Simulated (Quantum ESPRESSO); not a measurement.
**AlN (Fm-3m): interpolated phonons against the q mesh**

How many wavevectors do the phonons of AlN (Fm-3m) need?

Main program and level: Quantum ESPRESSO 7.5; DFT LDA, scalar-relativistic, plane waves, GBRV ultrasoft pseudopotentials.

Most raw output is cut from this account.

**1. The starting structure**

It takes space group Fm-3m (No. 225, cubic). The conventional cell has a = 4.069 Å, b = 4.069 Å, c = 4.069 Å, α = 90.00°, β = 90.00°, γ = 90.00°. Al has 6 N at 2.03 Å nearest. N has 6 Al at 2.03 Å nearest. Farther neighbours and most contacts between anions are not listed.

**2. A first look**

A cheap run with smearing and empty bands tells whether the crystal has a gap, which decides between fixed occupations and smearing later on.

probe.in

```
&CONTROL
  calculation = 'scf'
  prefix      = 'x'
  outdir      = './tmp'
  pseudo_dir  = './pseudo'
  tprnfor     = .true.
  tstress     = .true.
  verbosity   = 'high'
/
&SYSTEM
  ibrav       = 0
  nat         = 2
  ntyp        = 2
  ecutwfc     = 45.0
  ecutrho     = 270.0
  occupations = 'smearing'
  smearing    = 'gaussian'
  degauss     = 0.01
/
&ELECTRONS
  conv_thr         = 1.0d-07
  mixing_beta      = 0.7
  electron_maxstep = 100
/
ATOMIC_SPECIES
 Al     26.9815  Al.upf
 N      14.0070  N.upf
CELL_PARAMETERS angstrom
    -2.034518000    0.000000000    2.034518000
     0.000000000    2.034518000    2.034518000
    -2.034518000    2.034518000    0.000000000
ATOMIC_POSITIONS crystal
 Al     0.500000000   0.500000000   0.500000000
 N      0.000000000   0.000000000   0.000000000
K_POINTS automatic
 8 8 8 0 0 0
```

Command:

```
$ OMP_NUM_THREADS=1 mpirun -n 2 pw.x -nk 2 -in probe.in > probe.out
```

The job ended after 2 s (2 MPI ranks of Intel Xeon 6975P-C (Granite Rapids), shared host).

This step gave:

```
volume per atom   : 8.421 Å³
pressure          : -9.805 GPa
gap on the k-mesh : 4.209 eV
```

A gap of 4.2 eV opens on this mesh, so the crystal is taken as an insulator; the start stands at -9.8 GPa.

**3. Relaxing the cell and atoms**

The harmonic expansion starts where the forces on the atoms vanish, and stress shifts the frequencies, so cell and atoms are relaxed with tight thresholds.

relax.in

```
&CONTROL
  calculation   = 'vc-relax'
  prefix        = 'x'
  outdir        = './tmp'
  pseudo_dir    = './pseudo'
  tprnfor       = .true.
  tstress       = .true.
  forc_conv_thr = 2.0d-05
  etot_conv_thr = 1.0d-07
  nstep         = 40
/
&SYSTEM
  ibrav       = 0
  nat         = 2
  ntyp        = 2
  ecutwfc     = 45.0
  ecutrho     = 270.0
  occupations = 'fixed'
  nbnd        = 6
/
&ELECTRONS
  conv_thr         = 1.0d-11
  mixing_beta      = 0.7
  electron_maxstep = 100
/
&IONS
/
&CELL
  press_conv_thr = 0.1
/
ATOMIC_SPECIES
 Al     26.9815  Al.upf
 N      14.0070  N.upf
CELL_PARAMETERS angstrom
    -2.034518000    0.000000000    2.034518000
     0.000000000    2.034518000    2.034518000
    -2.034518000    2.034518000    0.000000000
ATOMIC_POSITIONS crystal
 Al     0.500000000   0.500000000   0.500000000
 N      0.000000000   0.000000000   0.000000000
K_POINTS automatic
 8 8 8 0 0 0
```

Command:

```
$ OMP_NUM_THREADS=1 mpirun -n 2 pw.x -nk 2 -in relax.in > relax.out
```

Wall time 5.9 s (2 MPI ranks).

Step by step:

```tsv
step	energy less that of the first step (eV)	largest force (eV/Å)	pressure (GPa)	volume (Å³)
1	0.0000	0.0000	-9.74	16.84
2	-0.0177	0.0000	3.35	16.02
3	-0.0198	0.0000	-0.19	16.22
4	-0.0198	0.0000	0.00	16.21
5	-0.0198	0.0000	0.00	16.21
6	-0.0195	0.0000	0.03	16.21
```

```tsv
conventional cell, symmetrised	before	after	change
a (Å)	4.069	4.018	-1.3 %
b (Å)	4.069	4.018	-1.3 %
c (Å)	4.069	4.018	-1.3 %
volume (Å³/atom)	8.42	8.11	-3.7 %
```

The relaxed structure:

```
CELL_PARAMETERS angstrom
-2.00878 0.00000 2.00878
0.00000 2.00878 2.00878
-2.00878 2.00878 0.00000
ATOMIC_POSITIONS crystal
Al 0.50000 0.50000 0.50000
N 0.00000 0.00000 0.00000
```

The last row of the table of steps is pw.x's closing run on a basis chosen anew for the final cell, so its energy can jump.

This step gave:

- volume per atom: 8.106 Å³
- pressure: 0.033 GPa
- gap on the k-mesh: 4.569 eV

The volume changes by -3.7 % from the cell with which this run began.

**4. Self-consistent run for the response**

The response is built on this ground state, so it is converged far tighter than an energy would need. With a gap, occupations are fixed, which also allows the response to an electric field.

scf.in

```
&CONTROL
  calculation = 'scf'
  prefix      = 'x'
  outdir      = './tmp'
  pseudo_dir  = './pseudo'
  tprnfor     = .true.
  tstress     = .true.
/
&SYSTEM
  ibrav       = 0
  nat         = 2
  ntyp        = 2
  ecutwfc     = 45.0
  ecutrho     = 270.0
  occupations = 'fixed'
  nbnd        = 6
/
&ELECTRONS
  conv_thr         = 1.0d-12
  mixing_beta      = 0.7
  electron_maxstep = 100
/
ATOMIC_SPECIES
 Al     26.9815  Al.upf
 N      14.0070  N.upf
CELL_PARAMETERS angstrom
    -2.008779936    0.000000000    2.008779936
     0.000000000    2.008779936    2.008779936
    -2.008779936    2.008779936    0.000000000
ATOMIC_POSITIONS crystal
 Al     0.500000000   0.500000000   0.500000000
 N      0.000000000   0.000000000   0.000000000
K_POINTS automatic
 8 8 8 0 0 0
```

Command:

```
$ OMP_NUM_THREADS=1 mpirun -n 2 pw.x -nk 2 -in scf.in > scf.out
```

Wall time 2.1 s (2 MPI ranks).

The cell stands at 0.033 GPa, close enough for phonons.

**5. Phonons on a q mesh**

Linear response treats each wavevector in the unit cell, with no supercell; the 4×4×4 mesh fixes the range of the force constants to be had.

ph.in

```
phonons
&INPUTPH
  prefix = 'x'
  outdir = './tmp'
  fildyn = 'x.dyn'
  tr2_ph = 1.0d-18
  epsil  = .true.
  ldisp  = .true.
  nq1    = 4
  nq2    = 4
  nq3    = 4
/
```

Command:

```
$ OMP_NUM_THREADS=1 mpirun -n 2 ph.x -nk 2 -in ph.in > ph.out
```

Run time: 3.2 min. Hardware: 2 MPI ranks.

Read from the output:

| Property | Result |
| --- | --- |
| miss of the charge sum rule | 0.01288 e |
| largest acoustic frequency at the zone centre before the sum rule | -6.42 cm⁻¹ |
| highest optical zone-centre mode (no LO-TO term) | 476.5 cm⁻¹ |
| lowest optical zone-centre mode | 476.5 cm⁻¹ |
| mean high-frequency dielectric constant | 5.109 |
| largest Born charge in size (third of the trace) | 2.973 e |
| lowest mode on the q mesh (acoustic ones at the zone centre apart) | 219.5 cm⁻¹ |

Frequencies (cm⁻¹) at each irreducible wavevector; negative means imaginary. Frequencies by wavevector:

```tsv
q (fractions)	star	mode 1	mode 2	mode 3	mode 4	mode 5	mode 6
0 0 0	1	-6.42	-6.42	-6.42	476.5	476.5	476.5
0 0 0.25	8	219.5	219.5	433.7	475	475	858.5
0 0 -0.5	4	310	310	458.4	458.4	685.8	761.7
0 0.25 0.25	6	272.3	272.3	390.3	532.9	532.9	788.2
0 0.25 -0.5	24	321.6	371.3	518.9	530.9	608.7	736.6
0 0.25 -0.25	12	293.6	377.4	479	510.5	614.2	764.1
0 -0.5 -0.5	3	332.5	332.5	475.7	579.4	579.4	728.8
0.25 -0.5 -0.25	6	396.7	424.9	424.9	607.3	671.1	671.1
```

Optical modes; normalised displacements of the dynamical-matrix file. The modes at Γ (shares of kinetic energy by element, %):

```tsv
mode	frequency (cm⁻¹)	symmetry	Al %	N %
1	476.5	T1u	34	66
2	476.5	T1u	34	66
3	476.5	T1u	34	66
```

Displacements in mode 1 (476.5 cm⁻¹), the largest set to 1:
```
Al1  0.36  0.09  0.52
N2  -0.70 -0.17 -1.00
```

Born charge (rows field, columns displacement), before the sum rule (e), principal values of the symmetric part by kind of site:

```tsv
atom	atoms with these values	low	middle	high	mean
Al1	1	2.96	2.96	2.96	2.96
N2	1	-2.97	-2.97	-2.97	-2.97
```

In full for N2:

```
-2.97  0.00  0.00
 0.00 -2.97  0.00
 0.00  0.00 -2.97
```

High-frequency dielectric tensor:

```
5.11 0.00 0.00
0.00 5.11 0.00
0.00 0.00 5.11
```

The acoustic modes at Γ come out as far as 6.4 cm⁻¹ from zero, where they should vanish, a small numerical error; the Born charges miss their sum rule by 0.013 e, which is good.

**6. Fourier transform to real space**

The dynamical matrices of the mesh are Fourier-transformed to force constants in real space, after the long-range dipole part is taken out.

q2r.in

```
&INPUT
  fildyn = 'x.dyn'
  zasr   = 'crystal'
  flfrc  = 'x.fc'
/
```

Command:

```
$ q2r.x < q2r.in > q2r.out
```

Run time: 0.77 s. Hardware: 1 thread.

**7. Dispersion**

From the force constants any wavevector is cheap; points of the mesh come back as solved, but for the sum rule and, in polar crystals, the LO-TO term at Γ; the rest is interpolation.

matdyn.in

```
&INPUT
  asr              = 'crystal'
  flfrc            = 'x.fc'
  flfrq            = 'x.freq'
  flvec            = 'x.modes'
  q_in_band_form   = .true.
  q_in_cryst_coord = .true.
/
8
  0.0000000   0.0000000   0.0000000  12  ! GAMMA
  0.0000000   0.5000000   0.5000000  12  ! X
  0.0000000   0.6250000   0.3750000   1  ! U
 -0.3750000   0.3750000  -0.0000000  12  ! K
  0.0000000   0.0000000   0.0000000  12  ! GAMMA
  0.0000000   0.5000000  -0.0000000  12  ! L
 -0.2500000   0.5000000   0.2500000  12  ! W
  0.0000000   0.5000000   0.5000000   1  ! X
```

Command:

```
$ matdyn.x -in matdyn.in > matdyn.out
```

Elapsed: 0.78 s, on 1 thread.

This step gave:

| Quantity | Value |
| --- | --- |
| lowest frequency on the path | 0 cm⁻¹ |

Matdyn.x, sum rule crystal. The phonon branches at the labelled points (cm⁻¹):

```tsv
point	branch 1	branch 2	branch 3	branch 4	branch 5	branch 6
Γ	0	0	0	476	476	891
halfway	272	272	390	533	533	788
X	332	332	476	579	579	729
halfway	335	370	469	569	609	724
U	338	447	449	542	668	705
jump to K	338	447	449	542	668	705
halfway	237	325	449	466	555	814
Γ	0	0	0	476	476	891
halfway	220	220	434	475	475	858
L	310	310	458	458	686	762
halfway	330	370	514	550	617	737
W	397	425	425	607	671	671
halfway	367	369	463	593	607	717
X	332	332	476	579	579	729
```

All branches are real along the path.

**8. Density of states**

Sums over the zone need many more wavevectors than were solved, so the interpolation is sampled on a dense mesh.

matdyn.in

```
&INPUT
  asr    = 'crystal'
  flfrc  = 'x.fc'
  dos    = .true.
  fldos  = 'x.dos'
  nk1    = 19
  nk2    = 19
  nk3    = 19
  deltaE = 1.0
/
```

Command:

```
$ matdyn.x -in matdyn.in > matdyn.out
```

Elapsed: 14 s, on 1 thread.

This step gave:

```
share of modes beyond 3i cm⁻¹ on the dense interpolated mesh : 0
zero-point energy per atom                                   : 92.58 meV
heat capacity at 300 K                                       : 15.85 J/(mol atoms K)
vibrational entropy at 300 K                                 : 10.14 J/(mol atoms K)
```

The phonon density of states has structure finer than the step of the table below, so its rows give means over 20 cm⁻¹, whole bins alone (the curve runs from 0 to 890 cm⁻¹). Peaks (cm⁻¹: height): total 335.0: 0.0219, 475.0: 0.0289, 540.0: 0.0196, 725.0: 0.0129; Al 335.0: 0.0209, 475.0: 0.0149; N 475.0: 0.0139, 540.0: 0.0136, 620.0: 0.00782, 725.0: 0.0127.

Tetrahedra. Phonon density of states against wavenumber; means over each step; values in 1/cm⁻¹/cell:

```tsv
wavenumber (cm⁻¹)	total	Al	N
20	3.8e-6	1.3e-6	0
40	1.8e-5	1.4e-5	6.3e-6
60	7.3e-5	5.0e-5	2.1e-5
80	1.6e-4	1.1e-4	5.4e-5
100	2.8e-4	2.0e-4	9.1e-5
120	4.7e-4	3.2e-4	1.5e-4
140	6.5e-4	4.5e-4	2.0e-4
160	9.7e-4	6.9e-4	2.8e-4
180	0.00132	9.7e-4	3.5e-4
200	0.00185	0.00140	4.6e-4
220	0.00253	0.00198	5.6e-4
240	0.00353	0.00286	6.7e-4
260	0.00505	0.00425	8.0e-4
280	0.00743	0.00654	8.9e-4
300	0.0123	0.0113	9.4e-4
320	0.0187	0.0178	8.9e-4
340	0.0184	0.0176	8.4e-4
360	0.0116	0.0111	5.0e-4
380	0.00880	0.00841	3.9e-4
400	0.00706	0.00669	3.6e-4
420	0.00497	0.00459	3.9e-4
440	0.00262	0.00211	5.1e-4
460	0.0108	0.00690	0.00386
480	0.0244	0.0113	0.0131
500	0.0212	0.00826	0.0129
520	0.0159	0.00515	0.0107
540	0.0173	0.00485	0.0124
560	0.0114	0.00132	0.0100
580	0.0105	0.00124	0.00923
600	0.00787	0.00143	0.00643
620	0.00929	0.00222	0.00708
640	0.00716	0.00124	0.00592
660	0.00490	6.4e-4	0.00425
680	0.00102	1.2e-4	9.0e-4
700	0.00401	2.2e-5	0.00399
720	0.0106	1.4e-4	0.0104
740	0.00958	4.5e-4	0.00914
760	0.00790	7.9e-4	0.00711
780	0.00525	9.5e-4	0.00430
800	0.00395	9.5e-4	0.00299
820	0.00315	8.9e-4	0.00226
840	0.00249	7.7e-4	0.00172
860	0.00184	6.0e-4	0.00123
880	9.2e-4	3.1e-4	6.1e-4
```

Harmonic thermodynamic functions per atom, summed over the density of states scaled to three modes an atom; melting is ignored. Thermodynamic functions:

```tsv
T (K)	F_vib (meV/atom)	S (J/mol-atom/K)	C_V (J/mol-atom/K)
0	92.58	0	0
50	92.57	0.052	0.207
100	92.41	0.729	2.448
200	89.77	4.823	10.26
300	82.02	10.14	15.85
400	68.85	15.18	19.03
500	50.76	19.64	20.86
600	28.33	23.55	21.99
700	2.1	27	22.71
800	-27.51	30.07	23.2
900	-60.12	32.82	23.55
1000	-95.45	35.32	23.81
```

At 300 K the heat capacity has reached 64 % of the Dulong-Petit value.

**9. Modes with the sum rule**

A rigid shift of the crystal must cost nothing, but grids and finite bases break this; the acoustic sum rule is imposed before the matrix is diagonalised again. With Born charges the intensities follow, and the static dielectric tensor.

dynmat.in

```
&INPUT
  fildyn = 'x.dyn1'
  asr    = 'simple'
  lperm  = .true.
/
```

Command:

```
$ dynmat.x -in dynmat.in > dynmat.out
```

Elapsed: 0.74 s, on 1 thread.

Read from the output:

```
mean static dielectric constant : 17.87
```

Zone-centre frequencies as printed; negative means imaginary. Modes:

```tsv
mode	frequency (cm⁻¹)
1	0
2	0
3	0
4	476.5
5	476.5
6	476.5
```

Degenerate modes summed, no LO-TO term. Infrared lines, with heights relative to the strongest:

```tsv
position (cm⁻¹)	lines merged	label	IR intensity, relative
477	3	T1u	100
```

Static dielectric tensor (ions relaxed, fixed cell):

```
17.87  0.00  0.00
 0.00 17.87  0.00
 0.00  0.00 17.87
```

The rule moves no optical mode by more than 0.1 cm⁻¹.

**10. Modes along a direction of q (1 0 0)**

A longitudinal polar mode sets up a macroscopic field that stiffens it; the term hangs on the direction from which q goes to zero.

dynmat.in

```
&INPUT
  fildyn = 'x.dyn1'
  asr    = 'simple'
  q(1)   = 1.0
  q(2)   = 0.0
  q(3)   = 0.0
/
```

Command:

```
$ dynmat.x -in dynmat.in > dynmat.out
```

Elapsed: 0.74 s, on 1 thread.

This step gave:

* highest mode moved by the LO-TO term: 891.1 cm⁻¹

Zone-centre frequencies as printed; negative means imaginary. Modes:

```tsv
mode	frequency (cm⁻¹)
1	0
2	0
3	0
4	476.5
5	476.5
6	891.1
```

The field moves one mode, from 476 to 891 cm⁻¹; the others stay.

**11. Linear response on the mesh, q mesh 1×1×1**

Linear response treats each wavevector in the unit cell, with no supercell; the 1×1×1 mesh fixes the range of the force constants to be had.

It starts from a fresh copy of the ground state of step 4.

Edit ph.in of step 5 so:

```diff
@@ -8,5 +8,5 @@
   ldisp  = .true.
-  nq1    = 4
-  nq2    = 4
-  nq3    = 4
+  nq1    = 1
+  nq2    = 1
+  nq3    = 1
 /
```

Command:

```
$ OMP_NUM_THREADS=1 mpirun -n 2 ph.x -nk 2 -in ph.in > ph.out
```

The job ended after 10 s (2 MPI ranks).

This step gave:

```yaml
lowest_mode_on_the_q_mesh_acoustic_ones_at_the_zone_centre_apart: 476.5 cm⁻¹
```

Frequencies (cm⁻¹) at each irreducible wavevector; negative means imaginary. Frequencies by wavevector:

```tsv
q (fractions)	star	mode 1	mode 2	mode 3	mode 4	mode 5	mode 6
0 0 0	1	-6.42	-6.42	-6.42	476.5	476.5	476.5
```

**12. Fourier transform to real space, q mesh 1×1×1**

q2r.in is that of step 6.

Command:

```
$ q2r.x < q2r.in > q2r.out
```

The job ended after 0.71 s (1 thread).

**13. Interpolated phonon bands, q mesh 1×1×1**

matdyn.in

```
&INPUT
  asr              = 'crystal'
  flfrc            = 'x.fc'
  flfrq            = 'x.freq'
  flvec            = 'x.modes'
  q_in_band_form   = .true.
  q_in_cryst_coord = .true.
/
8
  0.0000000   0.0000000   0.0000000  12  ! GAMMA
  0.0000000   0.5000000   0.5000000  12  ! X
  0.0000000   0.6250000   0.3750000   1  ! U
 -0.3750000   0.3750000  -0.0000000  12  ! K
  0.0000000   0.0000000   0.0000000  12  ! GAMMA
  0.0000000   0.5000000  -0.0000000  12  ! L
 -0.2500000   0.5000000   0.2500000  12  ! W
  0.0000000   0.5000000   0.5000000   1  ! X
```

Command:

```
$ matdyn.x -in matdyn.in > matdyn.out
```

Elapsed: 0.75 s, on 1 thread.

Matdyn.x, sum rule crystal. The phonon branches at the labelled points (cm⁻¹):

```tsv
point	branch 1	branch 2	branch 3	branch 4	branch 5	branch 6
Γ	0	0	0	476	476	891
halfway	182	182	184	440	440	806
X	250	250	258	405	405	630
halfway	258	258	267	401	401	621
U	273	273	291	390	390	595
jump to K	273	273	330	390	390	574
halfway	202	202	204	432	432	793
Γ	0	0	0	476	476	891
halfway	171	171	172	445	445	824
L	278	278	314	387	387	650
halfway	278	278	313	387	387	627
W	278	278	311	387	387	566
halfway	264	264	275	397	397	612
X	250	250	258	405	405	630
```

**14. Sums over the zone, q mesh 1×1×1**

matdyn.in

```
&INPUT
  asr    = 'crystal'
  flfrc  = 'x.fc'
  dos    = .true.
  fldos  = 'x.dos'
  nk1    = 19
  nk2    = 19
  nk3    = 19
  deltaE = 1.0
/
```

Command:

```
$ matdyn.x -in matdyn.in > matdyn.out
```

Wall time 16 s (1 thread).

The phonon density of states has structure finer than the step of the table below, so its rows give means over 25 cm⁻¹, whole bins alone (the curve runs from 0 to 890 cm⁻¹). Peaks (cm⁻¹: height): total 275.0: 0.0776, 390.0: 0.0885; Al 275.0: 0.0749; N 390.0: 0.0859.

Tetrahedra. Phonon density of states against wavenumber; means over each step; values in 1/cm⁻¹/cell:

```tsv
wavenumber (cm⁻¹)	total	Al	N
25	4.5e-5	2.8e-5	1.5e-5
50	3.2e-4	2.1e-4	1.1e-4
75	7.9e-4	5.2e-4	2.6e-4
100	0.00148	9.9e-4	4.9e-4
125	0.00246	0.00167	7.9e-4
150	0.00383	0.00264	0.00119
175	0.00578	0.00408	0.00171
200	0.00873	0.00635	0.00238
225	0.0139	0.0106	0.00331
250	0.0262	0.0218	0.00437
275	0.0377	0.0353	0.00242
300	0.00622	0.00473	0.00148
325	0.0109	0.00888	0.00202
350	0.00215	0.00189	2.5e-4
375	0.00948	1.5e-4	0.00933
400	0.0454	0.00394	0.0415
425	0.0162	0.00359	0.0126
450	0.00825	0.00241	0.00583
475	0.00189	6.1e-4	0.00129
500	6.8e-4	5.0e-5	6.3e-4
525	0.00185	2.1e-4	0.00164
550	0.00270	4.1e-4	0.00228
575	0.00327	6.0e-4	0.00267
600	0.00347	7.2e-4	0.00275
625	0.00344	7.8e-4	0.00266
650	0.00298	7.3e-4	0.00224
675	0.00249	6.6e-4	0.00183
700	0.00262	7.4e-4	0.00187
725	0.00341	0.00101	0.00239
750	0.00339	0.00104	0.00235
775	0.00293	9.2e-4	0.00201
800	0.00245	7.9e-4	0.00166
825	0.00198	6.5e-4	0.00133
850	0.00147	4.9e-4	9.8e-4
875	8.1e-4	2.7e-4	5.4e-4
```

**15. Side by side: q mesh 4x4x4 and q mesh 1x1x1**

Numbers from this step:

```
root-mean-square difference on the path : 136.6 cm⁻¹
largest difference on the path          : 302.5 cm⁻¹
```

The two runs side by side. Further quantities:

```tsv
quantity	q mesh 4x4x4	q mesh 1x1x1
CPU time (s, shared host)	380	24
```

**16. Linear response on the mesh, q mesh 2×2×2**

Linear response treats each wavevector in the unit cell, with no supercell; the 2×2×2 mesh fixes the range of the force constants to be had.

It starts from a fresh copy of the ground state of step 4.

Edit ph.in of step 11 so:

```diff
@@ -8,5 +8,5 @@
   ldisp  = .true.
-  nq1    = 1
-  nq2    = 1
-  nq3    = 1
+  nq1    = 2
+  nq2    = 2
+  nq3    = 2
 /
```

Command:

```
$ OMP_NUM_THREADS=1 mpirun -n 2 ph.x -nk 2 -in ph.in > ph.out
```

Run time: 35 s. Hardware: 2 MPI ranks.

This step gave:

```
lowest mode on the q mesh (acoustic ones at the zone centre apart) : 310.0 cm⁻¹
```

Frequencies (cm⁻¹) at each irreducible wavevector; negative means imaginary. Frequencies by wavevector:

```tsv
q (fractions)	star	mode 1	mode 2	mode 3	mode 4	mode 5	mode 6
0 0 0	1	-6.42	-6.42	-6.42	476.5	476.5	476.5
0 0 -0.5	4	310	310	458.4	458.4	685.8	761.7
0 -0.5 -0.5	3	332.5	332.5	475.7	579.4	579.4	728.8
```

**17. Fourier transform to real space, q mesh 2×2×2**

q2r.in is that of step 12.

Command:

```
$ q2r.x < q2r.in > q2r.out
```

The job ended after 0.75 s (1 thread).

**18. Dispersion, q mesh 2×2×2**

matdyn.in

```
&INPUT
  asr              = 'crystal'
  flfrc            = 'x.fc'
  flfrq            = 'x.freq'
  flvec            = 'x.modes'
  q_in_band_form   = .true.
  q_in_cryst_coord = .true.
/
8
  0.0000000   0.0000000   0.0000000  12  ! GAMMA
  0.0000000   0.5000000   0.5000000  12  ! X
  0.0000000   0.6250000   0.3750000   1  ! U
 -0.3750000   0.3750000  -0.0000000  12  ! K
  0.0000000   0.0000000   0.0000000  12  ! GAMMA
  0.0000000   0.5000000  -0.0000000  12  ! L
 -0.2500000   0.5000000   0.2500000  12  ! W
  0.0000000   0.5000000   0.5000000   1  ! X
```

Command:

```
$ matdyn.x -in matdyn.in > matdyn.out
```

The job ended after 0.73 s (1 thread).

Matdyn.x, sum rule crystal. The phonon branches at the labelled points (cm⁻¹):

```tsv
point	branch 1	branch 2	branch 3	branch 4	branch 5	branch 6
Γ	0	0	0	476	476	891
halfway	274	274	418	522	522	785
X	332	332	476	579	579	729
halfway	325	377	473	571	594	714
U	308	461	470	546	630	676
jump to K	308	461	470	546	630	676
halfway	245	315	446	465	535	814
Γ	0	0	0	476	476	891
halfway	226	226	430	465	465	858
L	310	310	458	458	686	762
halfway	311	372	510	561	598	712
W	400	432	432	571	644	644
halfway	366	369	468	576	597	701
X	332	332	476	579	579	729
```

(Part 1 of 2 ends here.)

[Host names and launcher messages were left out of these logs when they were recorded.]

[Logs are printed without paths, hosts, clocks, repeated set-up lines and the standing remarks that a program may print on its own settings, such as how far it seeks lower states.]

[Hosts, paths, dates, database ids (printed as entryN), source tags and the programs' standing remarks are cut or masked in the printed files.]
